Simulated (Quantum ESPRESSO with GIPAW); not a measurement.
# NOF: reducing one 15N shielding tensor by hand

A GIPAW calculation (PBEsol, plane-wave PAW, Quantum ESPRESSO with GIPAW in a patched development version; no macroscopic shape term) gives this shielding tensor, in ppm and Cartesian axes, for one N site of NOF (atom 9; NFO; site symmetry 1):

```
   -241.03      239.93      162.49
     97.60     -491.75      -59.17
     70.18       63.56     -153.94
```

The cell is the P2_12_12_1 form of a database entry, atoms relaxed, static and at 0 K.

**Task.** Find the isotropic shielding, the principal values, span and skew, and the reduced anisotropy and asymmetry.

1. The isotropic value is a third of the trace: (-241.03 − 491.75 − 153.94) / 3 = -295.6 ppm.

2. Line positions depend to first order on the symmetric part alone, (σ + σᵀ)/2. The antisymmetric part, at most 71.2 ppm here, drops out. Less the isotropic value, the symmetric part is

```
     54.54      168.76      116.34
    168.76     -196.18        2.20
    116.34        2.20      141.63
```

3. For this traceless matrix D, let p = tr(D²)/6 = 24260 and q = det(D)/2 = -1404247. With φ = arccos(q / p^(3/2)) / 3 = 37.27°, the eigenvalues are 2√p cos(φ + 120°·m): 247.9, 39.4 and -287.3. So σ11 = -582.9, σ22 = -256.1 and σ33 = -47.7 ppm.

4. Span Ω = σ33 − σ11 = 535.2 ppm. Skew κ = 3(σ_iso − σ22)/Ω = -0.22.

5. In the Haeberlen order, zz is the value farthest from σ_iso (-582.9), yy the nearest (-256.1). The reduced anisotropy is σ_zz − σ_iso = -287.3 ppm and η = (σ_yy − σ_xx)/(σ_zz − σ_iso) = 0.73.

6. From the shielding alone, a static powder pattern of a rigid site is 535.2 ppm wide, with its peak 208.5 ppm from the most shielded edge.

Wall times in the study that this comes from, which may hold more runs than are used here (PBEsol, NOF, 12 atoms, k-mesh 6×5×3, cutoff 55 Ry), all on 4 MPI ranks of Arm Neoverse V2, shared host:

| program | run | wall time |
| --- | --- | --- |
| Quantum ESPRESSO's pw.x | SCF | 2.8 min |
| Quantum ESPRESSO's gipaw.x | NMR shieldings | 16 min |

Each time is that of one step. Some steps read the files of earlier runs, which need not all be listed here.

[Banner, clock, file and message-heading lines were taken out of the pw.x and gipaw.x logs.]

[Logs are printed without paths, hosts, clocks, repeated set-up lines and the standing remarks that a program may print on its own settings, such as how far it seeks lower states.]

[Hosts, paths, dates, database ids (printed as entryN), source tags and the programs' standing remarks are cut or masked in the printed files.]

[This study's Quantum ESPRESSO runs used a patched development version (8.0dev).]
